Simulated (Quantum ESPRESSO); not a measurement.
**LiCl (Fm-3m): a volume series of phonon spectra**

Which modes of LiCl drive its thermal expansion?

Measurements to reproduce:
- volume expansion coefficient 131.4 1e-6/K and heat capacity C_P per formula unit 48.1 J/mol/K near room temperature (given in “High-Throughput Prediction of Finite-Temperature Properties using the Quasi-Harmonic Approximation”, 2016, arXiv:1603.06924)
- volume expansion coefficient 131.1 1e-6/K near room temperature (given in “Descriptors for thermal expansion in solids”, 2017, arXiv:1701.03966)

Calculated with Quantum ESPRESSO 7.5; DFT LDA, scalar-relativistic, plane waves, GBRV ultrasoft pseudopotentials.

The database entry behind the starting cell differs from later determinations by our own check (0.1 to 0.3 % short, probably kX units), so it need not match the best structure at ambient conditions.

## 1. Starting point

It takes space group Fm-3m (No. 225, cubic). The conventional cell has a = 5.130 Å, b = 5.130 Å, c = 5.130 Å, α = 90.00°, β = 90.00°, γ = 90.00°. Nearest to Li lie 6 Cl at 2.56 Å. Cl has 6 Li at 2.56 Å nearest. Farther neighbours and most contacts between anions are not listed.

As a file:

```cif
data_structure
_symmetry_space_group_name_H-M 'Fm-3m'
_symmetry_Int_Tables_number 225
_cell_length_a 5.1295
_cell_length_b 5.1295
_cell_length_c 5.1295
_cell_angle_alpha 90.000
_cell_angle_beta 90.000
_cell_angle_gamma 90.000
_cell_volume 134.97
loop_
_atom_site_label
_atom_site_type_symbol
_atom_site_symmetry_multiplicity
_atom_site_Wyckoff_symbol
_atom_site_fract_x
_atom_site_fract_y
_atom_site_fract_z
_atom_site_occupancy
Li1 Li 4 a 0.00000 0.00000 0.00000 1
Cl1 Cl 4 b 0.50000 0.00000 0.00000 1
```

## 2. A first coarse run

Before spending time, one coarse run tells the gap and the pressure of the starting cell.

probe.in

```
&CONTROL
  calculation = 'scf'
  prefix      = 'x'
  outdir      = './tmp'
  pseudo_dir  = './pseudo'
  tprnfor     = .true.
  tstress     = .true.
  verbosity   = 'high'
/
&SYSTEM
  ibrav       = 0
  nat         = 2
  ntyp        = 2
  ecutwfc     = 45.0
  ecutrho     = 270.0
  occupations = 'smearing'
  smearing    = 'gaussian'
  degauss     = 0.01
/
&ELECTRONS
  conv_thr         = 1.0d-07
  mixing_beta      = 0.7
  electron_maxstep = 100
/
ATOMIC_SPECIES
 Li      6.9400  Li.upf
 Cl     35.4500  Cl.upf
CELL_PARAMETERS angstrom
     0.000000000    2.564770000    2.564770000
     2.564770000    0.000000000    2.564770000
     2.564770000    2.564770000    0.000000000
ATOMIC_POSITIONS crystal
 Li     0.000000000   0.000000000   0.000000000
 Cl     0.500000000   0.500000000   0.500000000
K_POINTS automatic
 6 6 6 0 0 0
```

On the command line:

```
$ OMP_NUM_THREADS=1 mpirun -n 8 pw.x -nk 8 -in probe.in > probe.out
```

Log:

```text
Program PWSCF v.7.5

     This program is part of the open-source Quantum ESPRESSO suite
     for quantum simulation of materials; please cite
         "P. Giannozzi et al., J. Phys.:Condens. Matter 21 395502 (2009);
         "P. Giannozzi et al., J. Phys.:Condens. Matter 29 465901 (2017);
         "P. Giannozzi et al., J. Chem. Phys. 152 154105 (2020);
     in publications or presentations arising from this work. More details at

     Message from routine setup:
     using ibrav=0 with symmetry is DISCOURAGED, use correct ibrav instead

     G-vector sticks info
     --------------------
     sticks:   dense  smooth     PW     G-vecs:    dense   smooth      PW
     Sum         859     583    187                16889     9377    1639

     Using Slab Decomposition

     bravais-lattice index     =            0
     lattice parameter (alat)  =       6.8543  a.u.
     unit-cell volume          =     227.7046 (a.u.)^3
     number of atoms/cell      =            2
     number of atomic types    =            2
     number of electrons       =        10.00
     number of Kohn-Sham states=            9
     kinetic-energy cutoff     =      45.0000  Ry
     charge density cutoff     =     270.0000  Ry
     scf convergence threshold =      1.0E-07
     mixing beta               =       0.7000
     number of iterations used =            8  plain     mixing
     Exchange-correlation=  SLA  PZ   NOGX NOGC
                           (   1   1   0   0   0   0   0)

     celldm(1)=   6.854287  celldm(2)=   0.000000  celldm(3)=   0.000000
     celldm(4)=   0.000000  celldm(5)=   0.000000  celldm(6)=   0.000000

     crystal axes: (cart. coord. in units of alat)
               a(1) = (   0.000000   0.707107   0.707107 )
               a(2) = (   0.707107   0.000000   0.707107 )
               a(3) = (   0.707107   0.707107   0.000000 )

     reciprocal axes: (cart. coord. in units 2 pi/alat)
               b(1) = ( -0.707107  0.707107  0.707107 )
               b(2) = (  0.707107 -0.707107  0.707107 )
               b(3) = (  0.707107  0.707107 -0.707107 )

     PseudoPot. # 1 for Li read from file:
     ./pseudo/Li.upf
     Pseudo is Ultrasoft, Zval =  3.0
     Using radial grid of  751 points,  5 beta functions with:
                l(1) =   0
                l(2) =   0
                l(3) =   0
                l(4) =   1
                l(5) =   1
     Q(r) pseudized with 10 coefficients,  rinner =    1.150   1.150   1.150

     PseudoPot. # 2 for Cl read from file:
     ./pseudo/Cl.upf
     Pseudo is Ultrasoft + core correction, Zval =  7.0
     Using radial grid of  909 points,  6 beta functions with:
                l(1) =   0
                l(2) =   0
                l(3) =   1
                l(4) =   1
                l(5) =   2
                l(6) =   2
     Q(r) pseudized with  8 coefficients,  rinner =    1.300   1.300   1.300
                                                       1.300   1.300

     atomic species   valence    mass     pseudopotential
     Li                3.00     6.94000     Li( 1.00)
     Cl                7.00    35.45000     Cl( 1.00)

     48 Sym. Ops., with inversion, found

                                    s                        frac. trans.

      isym =  1     identity

 cryst.   s( 1) = (     1          0          0      )
                  (     0          1          0      )
                  (     0          0          1      )

 cart.    s( 1) = (  1.0000000 -0.0000000  0.0000000 )
                  ( -0.0000000  1.0000000  0.0000000 )
                  ( -0.0000000  0.0000000  1.0000000 )

      isym =  2     180 deg rotation - cart. axis [0,0,1]

 cryst.   s( 2) = (     0          1         -1      )
                  (     1          0         -1      )
                  (     0          0         -1      )

 cart.    s( 2) = ( -1.0000000  0.0000000  0.0000000 )
                  (  0.0000000 -1.0000000  0.0000000 )
                  (  0.0000000 -0.0000000  1.0000000 )

      isym =  3     180 deg rotation - cart. axis [0,1,0]

 cryst.   s( 3) = (     0         -1          1      )
                  (     0         -1          0      )
                  (     1         -1          0      )

 cart.    s( 3) = ( -1.0000000 -0.0000000 -0.0000000 )
                  (  0.0000000  1.0000000 -0.0000000 )
                  (  0.0000000  0.0000000 -1.0000000 )

      isym =  4     180 deg rotation - cart. axis [1,0,0]

 cryst.   s( 4) = (    -1          0          0      )
                  (    -1          0          1      )
                  (    -1          1          0      )

 cart.    s( 4) = (  1.0000000  0.0000000 -0.0000000 )
                  ( -0.0000000 -1.0000000 -0.0000000 )
                  ( -0.0000000 -0.0000000 -1.0000000 )

      isym =  5     180 deg rotation - cart. axis [1,1,0]

 cryst.   s( 5) = (    -1          0          1      )
[...]
cart.    s( 5) = ( -0.0000000  1.0000000 -0.0000000 )
[...]
isym =  6     180 deg rotation - cart. axis [1,-1,0]

 cryst.   s( 6) = (     0         -1          0      )
[...]
cart.    s( 6) = (  0.0000000 -1.0000000 -0.0000000 )
[...]
isym =  7      90 deg rotation - cart. axis [0,0,-1]

 cryst.   s( 7) = (     0          1          0      )
[...]
cart.    s( 7) = (  0.0000000  1.0000000  0.0000000 )
[...]
isym =  8      90 deg rotation - cart. axis [0,0,1]

 cryst.   s( 8) = (     1          0         -1      )
[...]
cart.    s( 8) = ( -0.0000000 -1.0000000  0.0000000 )
[...]
isym =  9     180 deg rotation - cart. axis [1,0,1]

 cryst.   s( 9) = (    -1          1          0      )
[...]
cart.    s( 9) = (  0.0000000  0.0000000  1.0000000 )
[...]
isym = 10     180 deg rotation - cart. axis [-1,0,1]

 cryst.   s(10) = (     0          0         -1      )
[...]
cart.    s(10) = ( -0.0000000  0.0000000 -1.0000000 )
[...]
isym = 11      90 deg rotation - cart. axis [0,1,0]

 cryst.   s(11) = (     0          0          1      )
[...]
cart.    s(11) = ( -0.0000000 -0.0000000  1.0000000 )
[...]
isym = 12      90 deg rotation - cart. axis [0,-1,0]

 cryst.   s(12) = (     1         -1          0      )
[...]
cart.    s(12) = (  0.0000000 -0.0000000 -1.0000000 )
[...]
isym = 13     180 deg rotation - cart. axis [0,1,1]

[...]
0.0000

          k = 0.2357 0.2357-0.2357 (  1167 PWs)   bands (ev):

   -40.9629 -11.4629  -0.8330   1.2579   1.2579   8.1572  11.1411  11.1412
    12.8547

     occupation numbers
     1.0000   1.0000   1.0000   1.0000   1.0000   0.0000   0.0000   0.0000
     0.0000

          k =-0.3536-0.3536 0.3536 (  1170 PWs)   bands (ev):

   -40.9621 -11.3028  -1.4382   1.1984   1.1984   7.8487  10.6022  10.6022
    14.1179

     occupation numbers
     1.0000   1.0000   1.0000   1.0000   1.0000   0.0000   0.0000   0.0000
     0.0000

          k = 0.2357 0.0000-0.0000 (  1171 PWs)   bands (ev):

   -40.9643 -11.7066   0.6385   1.1403   1.1403   8.6593  11.5659  11.8153
    13.2195

     occupation numbers
     1.0000   1.0000   1.0000   1.0000   1.0000   0.0000   0.0000   0.0000
     0.0000

          k = 0.3536 0.1179-0.1179 (  1164 PWs)   bands (ev):

   -40.9629 -11.4595  -0.4604   0.8969   0.9294   9.3038  10.7246  11.3110
    12.5328

     occupation numbers
     1.0000   1.0000   1.0000   1.0000   1.0000   0.0000   0.0000   0.0000
     0.0000

          k =-0.2357-0.4714 0.4714 (  1153 PWs)   bands (ev):

   -40.9618 -11.2428  -1.2292   0.5290   0.9483   8.8500  10.4789  11.4423
    13.0099

     occupation numbers
     1.0000   1.0000   1.0000   1.0000   1.0000   0.0000   0.0000   0.0000
     0.0000

          k =-0.1179-0.3536 0.3536 (  1156 PWs)   bands (ev):

   -40.9621 -11.3001  -1.0085   0.3775   1.1783   8.8850  10.9472  11.1005
    12.7294

     occupation numbers
     1.0000   1.0000   1.0000   1.0000   1.0000   0.0000   0.0000   0.0000
     0.0000

          k = 0.0000-0.2357 0.2357 (  1159 PWs)   bands (ev):

[...]
occupation numbers
[...]
k = 0.4714 0.0000-0.0000 (  1150 PWs)   bands (ev):

[...]
occupation numbers
[...]
k =-0.1179-0.5893 0.5893 (  1155 PWs)   bands (ev):

[...]
occupation numbers
[...]
k =-0.0000-0.4714 0.4714 (  1141 PWs)   bands (ev):

[...]
occupation numbers
[...]
k =-0.7071 0.0000 0.0000 (  1162 PWs)   bands (ev):

   -40.9611 -11.0475  -1.5358   0.3195   0.3195   9.0369   9.4071  13.5488
    15.1871

     occupation numbers
     1.0000   1.0000   1.0000   1.0000   1.0000   0.0000   0.0000   0.0000
     0.0000

          k =-0.2357-0.4714 0.7071 (  1159 PWs)   bands (ev):

   -40.9619 -11.2392  -0.8505   0.0458   0.8130  10.1448  10.4971  10.8101
    12.9631

     occupation numbers
     1.0000   1.0000   1.0000   1.0000   1.0000   0.0000   0.0000   0.0000
     0.0000

          k =-0.1179-0.3536 0.5893 (  1164 PWs)   bands (ev):

   -40.9613 -11.1213  -0.9863  -0.3398   0.6485  10.0228  10.4967  12.0531
    12.2929

     occupation numbers
     1.0000   1.0000   1.0000   1.0000   1.0000   0.0000   0.0000   0.0000
     0.0000

          k =-0.7071 0.2357 0.0000 (  1166 PWs)   bands (ev):

   -40.9611 -11.0547  -1.1610  -0.2568   0.3548   9.8845  10.5331  12.4390
    12.5536

     occupation numbers
     1.0000   1.0000   1.0000   1.0000   1.0000   0.0000   0.0000   0.0000
     0.0000

     the Fermi energy is     5.5089 ev

!    total energy              =     -47.85747287 Ry
     estimated scf accuracy    <       0.00000002 Ry
     smearing contrib. (-TS)   =      -0.00000000 Ry
     internal energy E=F+TS    =     -47.85747287 Ry

     The total energy is F=E-TS. E is the sum of the following terms:
     one-electron contribution =     -10.58304701 Ry
     hartree contribution      =       7.55759203 Ry
     xc contribution           =     -12.67715442 Ry
     ewald contribution        =     -32.15486348 Ry

     convergence has been achieved in   5 iterations

     negative rho (up, down):  1.416E-02 0.000E+00

     Forces acting on atoms (cartesian axes, Ry/au):

     atom    1 type  1   force =    -0.00000000   -0.00000000    0.00000000
     atom    2 type  2   force =     0.00000000    0.00000000    0.00000000
     The non-local contrib.  to forces
     atom    1 type  1   force =     0.00000000    0.00000000    0.00000000
     atom    2 type  2   force =     0.00000000   -0.00000000   -0.00000000
     The ionic contribution  to forces
     atom    1 type  1   force =     0.00000000    0.00000000    0.00000000
     atom    2 type  2   force =     0.00000000   -0.00000000    0.00000000
     The local contribution  to forces
     atom    1 type  1   force =     0.00000000    0.00000000    0.00000000
     atom    2 type  2   force =    -0.00000000   -0.00000000   -0.00000000
     The core correction contribution to forces
     atom    1 type  1   force =     0.00000000    0.00000000    0.00000000
     atom    2 type  2   force =    -0.00000000    0.00000000   -0.00000000
     The Hubbard contrib.    to forces
     atom    1 type  1   force =     0.00000000    0.00000000    0.00000000
     atom    2 type  2   force =     0.00000000    0.00000000    0.00000000
     The SCF correction term to forces
     atom    1 type  1   force =     0.00000000   -0.00000000   -0.00000000
     atom    2 type  2   force =    -0.00000000   -0.00000000   -0.00000000

     Total force =     0.000000     Total SCF correction =     0.000000

     Computing stress (Cartesian axis) and pressure

     negative rho (up, down):  1.416E-02 0.000E+00
          total   stress  (Ry/bohr**3)                   (kbar)     P=      -32.61
  -0.00022167   0.00000000   0.00000000          -32.61        0.00        0.00
   0.00000000  -0.00022167   0.00000000            0.00      -32.61        0.00
   0.00000000   0.00000000  -0.00022167            0.00        0.00      -32.61

     kinetic stress (kbar)   6256.98     -0.00     -0.00
                               -0.00   6256.98     -0.00
                               -0.00     -0.00   6256.98

     local   stress (kbar)  -2881.93     -0.00      0.00
                               -0.00  -2881.93      0.00
                                0.00      0.00  -2881.93

     nonloc. stress (kbar)   4027.90      0.00     -0.00
                                0.00   4027.90     -0.00
                               -0.00     -0.00   4027.90

     hartree stress (kbar)   1627.49      0.00      0.00
                                0.00   1627.49      0.00
                                0.00      0.00   1627.49

     exc-cor stress (kbar)    339.34      0.00      0.00
                                0.00    339.34      0.00
                                0.00      0.00    339.34

     corecor stress (kbar)  -2478.01     -0.00      0.00
                               -0.00  -2478.01     -0.00
                                0.00     -0.00  -2478.01

     ewald   stress (kbar)  -6924.39      0.00     -0.00
                                0.00  -6924.39      0.00
                               -0.00      0.00  -6924.39

     hubbard stress (kbar)      0.00      0.00      0.00
                                0.00      0.00      0.00
                                0.00      0.00      0.00

     DFT-D   stress (kbar)      0.00      0.00      0.00
[...]
XDM     stress (kbar)      0.00      0.00      0.00
[...]
dft-nl  stress (kbar)      0.00      0.00      0.00
                                0.00      0.00      0.00
                                0.00      0.00      0.00

     TS-vdW  stress (kbar)      0.00      0.00      0.00
                                0.00      0.00      0.00
                                0.00      0.00      0.00

     MDB     stress (kbar)      0.00      0.00      0.00
                                0.00      0.00      0.00
                                0.00      0.00      0.00

     3D-RISM stress (kbar)      0.00      0.00      0.00
                                0.00      0.00      0.00
                                0.00      0.00      0.00

     Writing all to output data dir ./tmp/x.save/ :
     XML data file, charge density, pseudopotentials, collected wavefunctions

   JOB DONE.
```

Run time: 1.3 s. Hardware: 8 MPI ranks of Arm Neoverse V2, shared host; 9.4 s of CPU time.

A gap read on the k-mesh alone can miss the band edges.

Numbers from this step:

| Property | Result |
| --- | --- |
| volume per atom | 16.87 Å³ |
| pressure | -3.261 GPa |
| gap on the k-mesh | 5.985 eV |

The start is under -3.3 GPa at this level and looks like an insulator or semiconductor on this mesh.

[end of part 1 of 8]

[Logs are printed without paths, hosts, clocks, repeated set-up lines and the standing remarks that a program may print on its own settings, such as how far it seeks lower states.]

[Hosts, paths, dates, database ids (printed as entryN), source tags and the programs' standing remarks are cut or masked in the printed files.]

[A step with changed settings may run another functional than the one named; its input shows which.]

[Of the runs on displaced cells, only some may be shown.]
